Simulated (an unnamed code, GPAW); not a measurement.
# How Mn2ZnAsP (model structure) absorbs and reflects light

Aim: the dielectric function of Mn2ZnAsP (model structure), and the optical constants that follow from it. The cell was made here by substitution or stacking, whether or not such a phase is known. It was built so: 1 of the 2 As atoms of the cell replaced by P in the P-3m1 structure of Mn2ZnAs2. The cell is first relaxed with the unnamed code.

Program: GPAW 26.7.0. Level of theory: DFT, LDA, plane-wave PAW (GPAW data sets), scalar-relativistic, RPA, optical limit. Results are calculated unless marked as measured.

**1. The structure**

Symmetry: P3m1, No. 156, trigonal system. Conventional cell: a = 4.030 Å, b = 4.030 Å, c = 6.461 Å, α = 90.00°, β = 90.00°, γ = 120.00°. Nearest to As lie 4 Mn at 2.49 to 2.57 Å and 3 Zn at 2.77 Å. Nearest to Zn lie 3 P at 2.77 Å and 3 As at 2.77 Å. Mn has 3 As at 2.49 Å and 1 P at 2.57 Å nearest. Nearest to Mn lie 3 P at 2.49 Å and 1 As at 2.57 Å. P has 4 Mn at 2.49 to 2.57 Å and 3 Zn at 2.77 Å nearest. 1 of the 2 As atoms of the cell replaced by P in the P-3m1 structure of Mn2ZnAs2. Farther neighbours are not listed.

**2. Relaxation**

Spectra hang on bond lengths, so the cell is first brought to its minimum.

This step: DFT, LDA, plane-wave PAW, default files, scalar-relativistic, relaxation (unnamed code).

input.yaml

```yaml
crystal:
  lattice:
    - [4.0296125417, 0.0, 0.0]
    - [-2.0148062709, 3.4897468285, 0.0]
    - [0.0, 0.0, 6.46074984]
  atoms:
    - { symbol: As, position: [0.3333333333, 0.6666666667, 0.76793] }
    - { symbol: Zn, position: [0.0, 0.0, 0.0] }
    - { symbol: Mn, position: [0.6666666667, 0.3333333333, 0.63056], spin: 4.0 }
    - { symbol: Mn, position: [0.3333333333, 0.6666666667, 0.36944], spin: 4.0 }
    - { symbol: P, position: [0.6666666667, 0.3333333333, 0.23207] }
magnetization:
  spin_polarized: true
kpoints:
  mp_grid: { grid: [7, 7, 4] }
scf:
  occupations: { method: fermi_dirac, width: 0.05 }
hamiltonian:
  xc: lda
output:
  forces: true
  stress: true
relax:
  f_tol: 0.02
  max_steps: 50
  cell: {}
```

The run is started by

```bash
$ dft run input.yaml --threads 1 --pin off --max-ram 4096MiB --backend cpu --events-out ev --progress --plain --runs-dir out
```

Numbers of over 12 decimals in the logs are rounded to 6 here.

Output:

```text
Engine: dft, aarch64-unknown-linux-gnu
Pseudopotentials: kind: paw
Pseudopotential: As, paw, valence charge 15, recommended cutoff 420 eV (normal), As.paw
Pseudopotential: Zn, paw, valence charge 12, recommended cutoff 420 eV (normal), Zn.paw
Pseudopotential: Mn, paw, valence charge 15, recommended cutoff 420 eV (normal), Mn.paw
Pseudopotential: P, paw, valence charge 5, recommended cutoff 420 eV (normal), P.paw
Functional definition: SPW92
  exchange = slater_x
  correlation = pw_c
Crystal: 5 atoms, lattice volume = 90.853 Å³
Basis set: ecut = 420 eV, 1785 PW (Γ)
Bands: 42, of which v1, the nominal top of the filled ones, is band 31 counted from 1 (30 counted from 0)
Symmetry: 6 space group operations
Space group: P3m1 (ITA 156), of the structure as read, at distance tolerance 4.5e-5 Å
Magnetic group: BNS 156.49 (UNI 1279), of the structure as read, at distance tolerance 4.5e-5 Å
k-points: 28 of 196 (time reversal used)
Non-local potential: As, projectors of the file, l = 0: 2, l = 1: 2, l = 2: 3, l = 3: 1
Non-local potential: Zn, projectors of the file, l = 0: 2, l = 1: 2, l = 2: 3, l = 3: 1
Non-local potential: Mn, projectors of the file, l = 0: 3, l = 1: 2, l = 2: 3, l = 3: 1
Non-local potential: P, projectors of the file, l = 0: 2, l = 1: 2, l = 2: 2
PAW form: soft (Blöchl's): semilocal exchange-correlation on the pseudo side does not see the compensation charge
PAW frozen core: As, regenerated for the run's functional, and the local potential with it (the file was generated under x = pbe(κ = 0.804, μ = 0.219515), c = pbe(β = 0.066725))
PAW frozen core: Zn, regenerated for the run's functional, and the local potential with it (the file was generated under x = pbe(κ = 0.804, μ = 0.219515), c = pbe(β = 0.066725))
PAW frozen core: Mn, regenerated for the run's functional, and the local potential with it (the file was generated under x = pbe(κ = 0.804, μ = 0.219515), c = pbe(β = 0.066725))
PAW frozen core: P, regenerated for the run's functional, and the local potential with it (the file was generated under x = pbe(κ = 0.804, μ = 0.219515), c = pbe(β = 0.066725))
PAW one-centre angular grid: As, 590 points (default); XC on 64 Gauss nodes
PAW one-centre angular grid: Zn, 590 points (default); XC on 64 Gauss nodes
PAW one-centre angular grid: Mn, 590 points (default); XC on 64 Gauss nodes
PAW one-centre angular grid: P, 110 points (default); XC on 64 Gauss nodes
Initial density: superposition of atomic densities (chi_scale 0.1, normalization cell)
Starting moments: Σ|m| = 8 μB on 2 of 5 sites
Initial wavefunctions: pseudopotential atomic-orbital guess
Functional: x = slater, c = lda
SCF iter   1: F=—  HF=-16426.230818 eV  |F-HF|=—  |Δ(HF+E_count)|=         —  Δρ=2.13e-2 (↑1.59e-2 ↓2.13e-2)  dr2=3.24e0  dr2_m=3.57e-2  M=7.686 μB ∫|m|=7.870 μB  β_m=0.30  ethr=3.10e-3  ⟨swp⟩=6.8  Hψ=9101  notcnv=0  defer=2
Mixer restart at iter 1: flushing history
preconditioner: auto → Kerker (q_TF=auto, 2.560 Å⁻¹)  [metal: Δε(μ)=0.016 eV  Ē_g=7.674 eV  σ=0.050 eV  W_gap=0.08  n_scr=22 (ndim 8)  ℏωp=23.4 eV  f_vac=0.000  D(μ)=5.77/eV (n_scr^D=54)]
spin=Collinear: Kerker preconditioning applied to the charge; magnetization (m = ρ↑ − ρ↓) channel mixes plain (no charge-response kernel on spin).
SCF iter   2: F=—  HF=-16426.301036 eV  |F-HF|=—  |Δ(HF+E_count)|=   7.02e-2  Δρ=1.74e-2 (↑1.09e-2 ↓1.74e-2)  dr2=2.16e0  dr2_m=3.19e-2  M=7.519 μB ∫|m|=7.754 μB  β_m=0.56  ethr=3.10e-3  ⟨swp⟩=2.0  Hψ=3539  notcnv=0  defer=157
SCF iter   3: F=—  HF=-16426.815558 eV  |F-HF|=—  |Δ(HF+E_count)|=   5.15e-1  Δρ=1.47e-2 (↑1.04e-2 ↓1.47e-2)  dr2=1.05e0  dr2_m=7.32e-2  M=7.112 μB ∫|m|=7.445 μB  β_m=0.58  ethr=3.10e-3  ⟨swp⟩=3.1  Hψ=3772  notcnv=0  defer=165
SCF iter   4: F=—  HF=-16426.696507 eV  |F-HF|=—  |Δ(HF+E_count)|=   1.19e-1  Δρ=1.29e-2 (↑1.29e-2 ↓9.44e-3)  dr2=1.51e-1  dr2_m=8.24e-2  M=6.622 μB ∫|m|=7.069 μB  β_m=0.80  ethr=1.69e-3  ⟨swp⟩=2.9  Hψ=4275  notcnv=0  defer=159
SCF iter   5: F=—  HF=-16426.790880 eV  |F-HF|=—  |Δ(HF+E_count)|=         —  Δρ=1.27e-2 (↑5.81e-3 ↓1.27e-2)  dr2=9.25e-2  dr2_m=6.41e-2  M=6.140 μB ∫|m|=6.641 μB  β_m=0.80  ethr=2.44e-4  ⟨swp⟩=3.2  Hψ=5233  notcnv=0  defer=162
Mixer restart at iter 5: flushing history
SCF iter   6: F=—  HF=-16426.800306 eV  |F-HF|=—  |Δ(HF+E_count)|=   9.43e-3  Δρ=1.54e-2 (↑1.54e-2 ↓5.12e-3)  dr2=1.03e-1  dr2_m=7.27e-2  M=5.901 μB ∫|m|=6.412 μB  β_m=0.86  ethr=1.49e-4  ⟨swp⟩=3.0  Hψ=4823  notcnv=0  defer=162
SCF iter   7: F=—  HF=-16426.780110 eV  |F-HF|=—  |Δ(HF+E_count)|=   2.02e-2  Δρ=7.18e-3 (↑7.18e-3 ↓3.07e-3)  dr2=7.16e-2  dr2_m=5.17e-3  M=6.038 μB ∫|m|=6.549 μB  β_m=0.71  ethr=1.49e-4  ⟨swp⟩=3.0  Hψ=5257  notcnv=0  defer=153
SCF iter   8: F=—  HF=-16426.756678 eV  |F-HF|=—  |Δ(HF+E_count)|=   2.34e-2  Δρ=1.16e-3 (↑1.16e-3 ↓2.60e-4)  dr2=2.21e-3  dr2_m=2.89e-4  M=5.967 μB ∫|m|=6.479 μB  β_m=0.66  ethr=1.16e-4  ⟨swp⟩=2.0  Hψ=3712  notcnv=0  defer=153
SCF iter   9: F=—  HF=-16426.756277 eV  |F-HF|=—  |Δ(HF+E_count)|=   4.00e-4  Δρ=2.85e-4 (↑2.85e-4 ↓2.65e-4)  dr2=6.92e-4  dr2_m=7.04e-6  M=5.961 μB ∫|m|=6.473 μB  β_m=0.64  ethr=3.56e-6  ⟨swp⟩=2.0  Hψ=3905  notcnv=0  defer=151
SCF iter  10: F=—  HF=-16426.756135 eV  |F-HF|=—  |Δ(HF+E_count)|=   1.42e-4  Δρ=2.14e-4 (↑1.65e-4 ↓2.14e-4)  dr2=3.16e-5  dr2_m=2.62e-5  M=5.970 μB ∫|m|=6.479 μB  β_m=0.67  ethr=1.12e-6  ⟨swp⟩=2.0  Hψ=3057  notcnv=0  defer=151
SCF iter  11: F=—  HF=-16426.756151 eV  |F-HF|=—  |Δ(HF+E_count)|=   1.64e-5  Δρ=1.14e-4 (↑9.13e-5 ↓1.14e-4)  dr2=4.35e-5  dr2_m=3.42e-7  M=5.974 μB ∫|m|=6.483 μB  β_m=0.83  ethr=5.10e-8  ⟨swp⟩=2.0  Hψ=3671  notcnv=0  defer=151
SCF iter  12: F=—  HF=-16426.756159 eV  |F-HF|=—  |Δ(HF+E_count)|=   7.31e-6  Δρ=8.41e-5 (↑8.41e-5 ↓2.94e-5)  dr2=9.69e-6  dr2_m=9.49e-7  M=5.979 μB ∫|m|=6.487 μB  β_m=0.76  ethr=5.10e-8  ⟨swp⟩=2.5  Hψ=4097  notcnv=0  defer=151
SCF iter  13: F=—  HF=-16434.041738 eV  |F-HF|=—  |Δ(HF+E_count)|=         —  Δρ=2.34e-1 (↑2.34e-1 ↓2.22e-1)  dr2=1.62e-1  dr2_m=4.33e1  M=0.492 μB ∫|m|=6.714 μB  β_m=1.00  ethr=1.56e-8  ⟨swp⟩=2.0  Hψ=4053  notcnv=0  defer=151
Mixer restart at iter 13: flushing history
SCF iter  14: F=—  HF=-16427.392279 eV  |F-HF|=—  |Δ(HF+E_count)|=    6.65e0  Δρ=4.80e-2 (↑1.40e-2 ↓4.80e-2)  dr2=8.99e-1  dr2_m=7.83e-1  M=0.135 μB ∫|m|=7.476 μB  β_m=0.76  ethr=8.06e-5  ⟨swp⟩=4.8  Hψ=6125  notcnv=0  defer=151
SCF iter  15: F=—  HF=-16427.215942 eV  |F-HF|=—  |Δ(HF+E_count)|=   1.76e-1  Δρ=1.89e-2 (↑1.89e-2 ↓1.79e-2)  dr2=1.00e0  dr2_m=4.76e-3  M=0.108 μB ∫|m|=7.420 μB  β_m=0.66  ethr=8.06e-5  ⟨swp⟩=4.9  Hψ=7259  notcnv=0  defer=133
[...]
SCF iter  10: F=—  HF=-16428.613202 eV  |F-HF|=—  |Δ(HF+E_count)|=   2.11e-3  Δρ=3.30e-3 (↑9.65e-4 ↓3.30e-3)  dr2=6.43e-3  dr2_m=1.70e-3  M=-2.003 μB ∫|m|=2.276 μB  β_m=0.77  ethr=2.05e-6  ⟨swp⟩=2.4  Hψ=4593  notcnv=0  defer=165
SCF iter  11: F=—  HF=-16428.610864 eV  |F-HF|=—  |Δ(HF+E_count)|=   2.34e-3  Δρ=1.37e-3 (↑9.02e-4 ↓1.37e-3)  dr2=4.48e-4  dr2_m=7.22e-4  M=-1.972 μB ∫|m|=2.243 μB  β_m=0.86  ethr=2.05e-6  ⟨swp⟩=2.2  Hψ=4530  notcnv=0  defer=165
SCF iter  12: F=—  HF=-16428.610688 eV  |F-HF|=—  |Δ(HF+E_count)|=   1.77e-4  Δρ=3.47e-4 (↑2.62e-4 ↓3.47e-4)  dr2=4.92e-5  dr2_m=5.16e-5  M=-1.977 μB ∫|m|=2.248 μB  β_m=0.93  ethr=7.23e-7  ⟨swp⟩=2.5  Hψ=4106  notcnv=0  defer=164
SCF iter  13: F=—  HF=-16428.610678 eV  |F-HF|=—  |Δ(HF+E_count)|=   9.76e-6  Δρ=1.17e-4 (↑1.17e-4 ↓1.13e-4)  dr2=2.42e-5  dr2_m=1.51e-7  M=-1.978 μB ∫|m|=2.249 μB  β_m=0.71  ethr=7.94e-8  ⟨swp⟩=2.0  Hψ=3733  notcnv=0  defer=164
SCF iter  14: F=—  HF=-16428.610660 eV  |F-HF|=—  |Δ(HF+E_count)|=   1.78e-5  Δρ=2.78e-5 (↑2.78e-5 ↓2.28e-5)  dr2=1.19e-6  dr2_m=4.02e-8  M=-1.978 μB ∫|m|=2.249 μB  β_m=0.70  ethr=3.90e-8  ⟨swp⟩=2.0  Hψ=3558  notcnv=0  defer=164
SCF iter  15: F=—  HF=-16428.610662 eV  |F-HF|=—  |Δ(HF+E_count)|=         —  Δρ=2.71e-5 (↑2.71e-5 ↓1.43e-5)  dr2=4.79e-7  dr2_m=2.13e-7  M=-1.978 μB ∫|m|=2.249 μB  ethr=1.92e-9  ⟨swp⟩=2.0  Hψ=3644  notcnv=0  defer=164
Mixer restart at iter 15: flushing history
SCF iter  16: F=—  HF=-16428.610659 eV  |F-HF|=—  |Δ(HF+E_count)|=         —  Δρ=2.56e-5 (↑1.66e-5 ↓2.56e-5)  dr2=1.07e-6  dr2_m=3.71e-8  M=-1.976 μB ∫|m|=2.247 μB  β_m=0.70  ethr=1.25e-9  ⟨swp⟩=3.4  Hψ=6487  notcnv=0
SCF iter  17: F=—  HF=-16428.610662 eV  |F-HF|=—  |Δ(HF+E_count)|=   3.17e-6  Δρ=2.19e-5 (↑2.19e-5 ↓1.39e-5)  dr2=1.07e-6  dr2_m=3.70e-8  M=-1.976 μB ∫|m|=2.247 μB  β_m=0.70  ethr=1.25e-9  ⟨swp⟩=2.0  Hψ=3912  notcnv=0
SCF iter  18: F=—  HF=-16428.610663 eV  |F-HF|=—  |Δ(HF+E_count)|=   1.22e-6  Δρ=2.18e-5 (↑2.18e-5 ↓9.32e-6)  dr2=7.04e-7  dr2_m=1.01e-7  M=-1.976 μB ∫|m|=2.247 μB  β_m=0.85  ethr=1.25e-9  ⟨swp⟩=2.0  Hψ=3245  notcnv=0
SCF iter  19: F=—  HF=-16428.610664 eV  |F-HF|=—  |Δ(HF+E_count)|=   8.72e-7  Δρ=2.12e-5 (↑2.12e-5 ↓1.24e-5)  dr2=5.35e-7  dr2_m=1.45e-7  M=-1.977 μB ∫|m|=2.248 μB  β_m=0.93  ethr=1.14e-9  ⟨swp⟩=2.0  Hψ=3250  notcnv=0
SCF iter  20: F=—  HF=-16428.610664 eV  |F-HF|=—  |Δ(HF+E_count)|=   4.42e-7  Δρ=1.33e-5 (↑6.62e-6 ↓1.33e-5)  dr2=5.28e-8  dr2_m=5.12e-8  M=-1.977 μB ∫|m|=2.249 μB  β_m=0.77  ethr=8.62e-10  ⟨swp⟩=2.3  Hψ=3841  notcnv=0
SCF iter  21: F=—  HF=-16428.610664 eV  |F-HF|=—  |Δ(HF+E_count)|=   7.17e-8  Δρ=5.24e-6 (↑3.76e-6 ↓5.24e-6)  dr2=7.14e-8  dr2_m=8.04e-10  M=-1.977 μB ∫|m|=2.248 μB  β_m=0.65  ethr=8.51e-11  ⟨swp⟩=2.0  Hψ=4136  notcnv=0
SCF iter  22: F=—  HF=-16428.610664 eV  |F-HF|=—  |Δ(HF+E_count)|=   7.85e-8  Δρ=8.16e-7 (↑6.50e-7 ↓8.16e-7)  dr2=4.34e-10  dr2_m=2.54e-10  M=-1.977 μB ∫|m|=2.249 μB  β_m=0.83  ethr=8.51e-11  ⟨swp⟩=2.0  Hψ=3962  notcnv=0
SCF iter  23: F=—  HF=-16428.610664 eV  |F-HF|=—  |Δ(HF+E_count)|=  7.64e-11  Δρ=5.20e-7 (↑2.87e-7 ↓5.20e-7)  dr2=3.27e-10  dr2_m=6.04e-11  M=-1.977 μB ∫|m|=2.249 μB  β_m=0.84  ethr=1.00e-12  ⟨swp⟩=2.0  Hψ=3644  notcnv=0
SCF iter  24: F=—  HF=-16428.610664 eV  |F-HF|=—  |Δ(HF+E_count)|=  4.73e-11  Δρ=1.64e-7 (↑1.64e-7 ↓1.29e-7)  dr2=7.14e-11  dr2_m=6.84e-12  M=-1.977 μB ∫|m|=2.249 μB  β_m=0.92  ethr=1.00e-12  ⟨swp⟩=2.0  Hψ=2875  notcnv=0
SCF iter  25: F=—  HF=-16428.610664 eV  |F-HF|=—  |Δ(HF+E_count)|=  2.18e-11  Δρ=1.20e-7 (↑1.20e-7 ↓1.08e-7)  dr2=5.11e-12  dr2_m=7.95e-12  M=-1.977 μB ∫|m|=2.249 μB  β_m=0.96  ethr=1.00e-12  ⟨swp⟩=1.8  Hψ=2576  notcnv=0
SCF iter  26: F=—  HF=-16428.610664 eV  |F-HF|=—  |Δ(HF+E_count)|=  7.28e-12  Δρ=7.60e-8 (↑2.04e-8 ↓7.60e-8)  dr2=7.11e-12  dr2_m=5.38e-13  M=-1.977 μB ∫|m|=2.249 μB  β_m=0.98  ethr=1.00e-12  ⟨swp⟩=1.0  Hψ=2352  notcnv=0
SCF iter  27: F=-16428.610664 eV  HF=-16428.610664 eV  |F-HF|=3.64e-12  |Δ(HF+E_count)|=  3.64e-12  Δρ=7.28e-8 (↑4.30e-8 ↓7.28e-8)  dr2=5.78e-12  dr2_m=1.66e-13  M=-1.977 μB ∫|m|=2.249 μB  ethr=1.00e-12  ⟨swp⟩=3.0  Hψ=7000  notcnv=0
SCF 11 converged in 27 iterations: F = -16428.610664 eV  dr2 = 5.78e-12
relax step  11: F+E_penalty+E_count = -16428.61066449 eV  Δ(F+E_penalty+E_count) = +3.494e-3 eV  max|allowed force component| = 1.098e-2 eV/Å  Δτ_max = 0.0000 Å  P = +0.006 GPa  Ω = 70.445 Å³  stress off target by 1.10e-2 GPa  SCF on the basis re-selected at this cell (its energy is not comparable with the rows above)  (27 SCF iters)
basis re-selected at this cell: Δ(F+E_penalty+E_count) = +3.494e-3 eV, ΔP = -0.024 GPa vs the last step (what re-selecting the basis moved, of the pressure what is left beyond the Pulay correction that the steps carried, after the strain that the cell walked since its last selection, with what the two solves' SCF thresholds leave and, on support functions, any second-order correction that the steps lacked; it is no measure of the basis error at this ecutwfc). The dense FFT grid was sized anew with the basis: this SCF ran on 25×25×40 points, the steps before it on 27×27×45, so part of this shift can come from that change (see relax.cell in the input reference). [rest of the remark cut]
SCF converged after 27 iterations
Magnetization: -1.9775 μB (30.0113 up, 31.9887 down)
Absolute magnetization: 2.2488 μB (∫|ρ↑−ρ↓|, with the PAW one-centre terms)
Spin contamination: 0.0366 ħ² per cell (⟨S²⟩ above its minimum at these occupations)
Per-site moments (μB) at R_I (Å): [(0.037272, 0.933414), (0.00732439, 1.034438), (-1.042219, 0.877894), (-0.805265, 0.906260), (0.034646, 0.877894)]
Free energy (F): -16428.610664 eV
Harris-Foulkes:  -16428.610664 eV  (|F-HF|=3.64e-12)
Internal energy: -16428.573241 eV  (E = F + TS)
E sigma→0 (E₀):  -16428.591953 eV
Entropy (-TS):   -0.037423 eV (-7.485 meV/atom)
Fermi energy:    13.676599 eV
--- Per-component energies (eV) ---
  E_band       = -572.342700
  E_kinetic    = 937.607056
  E_local      = -7549.299559  (includes V_loc(G=0)·N_el)
  E_nonlocal   = 476.959299
  E_hartree    = 3418.203129
  E_xc         = -508.901437
  E_vxc        = -494.274965  (∫ρ·V_xc dr)
  E_paw        = -6536.074191  (= ΣΔE_a)
  E_vpaw       = -779.740382  (= ΣTr[D̂ρ^β])
  E_aug_tail   = -0.000376  (compensation charges beyond the density's cutoff)
  E_ewald      = -6671.584793
  E_core_change = 4.517629  (= ΣΔE_core)
  E_smearing   = -0.037423  (= −TS)
  E_closure    = 0.000000  (closes the sum)
  Σ components = -16428.610664   (vs F -16428.610664, Δ=0.00e0)
--- Forces (eV/Å), atoms counted from 1 ---
  atom   1  As     0.00000000    -0.00000000    -0.01097962
  atom   2  Zn    -0.00000000    -0.00000000    -0.00802609
  atom   3  Mn    -0.00000000     0.00000000     0.00612377
  atom   4  Mn     0.00000000    -0.00000000     0.00551431
  atom   5  P      0.00000000     0.00000000     0.00737142
  max |Σ_I F_I| component: 3.80e-6 eV/Å
--- Stress (GPa, compression-positive) ---
        0.011048       0.000000      -0.000000
        0.000000       0.011048       0.000000
       -0.000000       0.000000      -0.003362
  P = ⅓ Tr σ = 0.0062 GPa (0.062 kbar)
--- Relaxed structure (10 steps of the walk, 10 accepted, 1 SCFs on fresh bases) ---
  F+E_penalty+E_count = -16428.61066449 eV   max|allowed force component| = 1.098e-2 eV/Å   (the final SCF, on the basis selected at the relaxed cell)
  cell:  # Å, volume = 70.4446 Å³
    - [3.718777, 2.6640848068916468e-11, 2.48643650362771e-17]
    - [-1.859389, 3.220556, -8.702527762681553e-17]
    - [3.986548105355006e-17, -1.38098077301848e-16, 5.881889]
  atoms:
    - { symbol: As, position: [0.333333, 0.666667, 0.742502] }
    - { symbol: Zn, position: [2.307995557784073e-18, 9.231982231155391e-18, 0.038898] }
    - { symbol: Mn, position: [0.666667, 0.333333, 0.621018] }
    - { symbol: Mn, position: [0.333333, 0.666667, 0.338391] }
    - { symbol: P, position: [0.666667, 0.333333, 0.259191] }
```

It took 6.9 min on 1 thread of Arm Neoverse V1, shared host; peak memory 0.53 GiB.

The steps of the relaxation:

```
step  energy less that of the first step (eV)  largest force component (eV/Å)  pressure (GPa)  volume (Å³)
   1                                   0.0000                          1.3781          -12.06        90.85
   2                                  -0.8472                          1.3825           -7.42        79.83
   3                                  -0.9192                          4.5705            1.85        71.75
   4                                  -1.3835                          0.7346           -0.77        71.37
   5                                  -1.4309                          0.4614           -0.07        70.80
   6                                  -1.4800                          0.5920            1.04        70.33
   7                                  -1.5031                          0.1057           -0.83        70.97
   8                                  -1.5049                          0.0397            0.57        70.22
   9                                  -1.5055                          0.0155            0.04        70.46
  10                                  -1.5056                          0.0112            0.03        70.44
 11*                                  -1.5021                          0.0110            0.01        70.44
```

Relaxation steps marked * repeat the geometry before them on a plane-wave basis chosen anew for their cell, so energy and pressure can jump there.

The run keeps the 6 symmetry operations that it works with, so distortions that break them were not tested.

```
conventional cell, symmetrised  before  after   change
                         a (Å)   4.030  3.719   -7.7 %
                         b (Å)   4.030  3.719   -7.7 %
                         c (Å)   6.461  5.882   -9.0 %
              volume (Å³/atom)   18.17  14.09  -22.5 %
```

The atoms that moved most (Å, as changes of fractional coordinates times the final cell):

```
atom     dx     dy      dz  length
 Zn2  0.000  0.000   0.229   0.229
 Mn4  0.000  0.000  -0.183   0.183
  P5  0.000  0.000   0.160   0.160
 As1  0.000  0.000  -0.150   0.150
 Mn3  0.000  0.000  -0.056   0.056
```

Final coordinates:

```xyz
5
Lattice="3.7188 0.0000 0.0000 -1.8594 3.2206 0.0000 0.0000 0.0000 5.8819" Properties=species:S:1:pos:R:3 pbc="T T T"
As    0.0000    2.1470    4.3673
Zn    0.0000    0.0000    0.2288
Mn    1.8594    1.0735    3.6528
Mn    0.0000    2.1470    1.9904
P     1.8594    1.0735    1.5245
```

The relaxation ends with a largest force component of 0.011 eV/Å and a pressure of 0.01 GPa.

[end of part 1 of 3]

[Machine, clock and banner lines and Python warnings are left out of the logs.]

[Logs are printed without paths, hosts, clocks, repeated set-up lines and the standing remarks that a program may print on its own settings, such as how far it seeks lower states.]

[Hosts, paths, dates, database ids (printed as entryN), source tags and the programs' standing remarks are cut or masked in the printed files.]
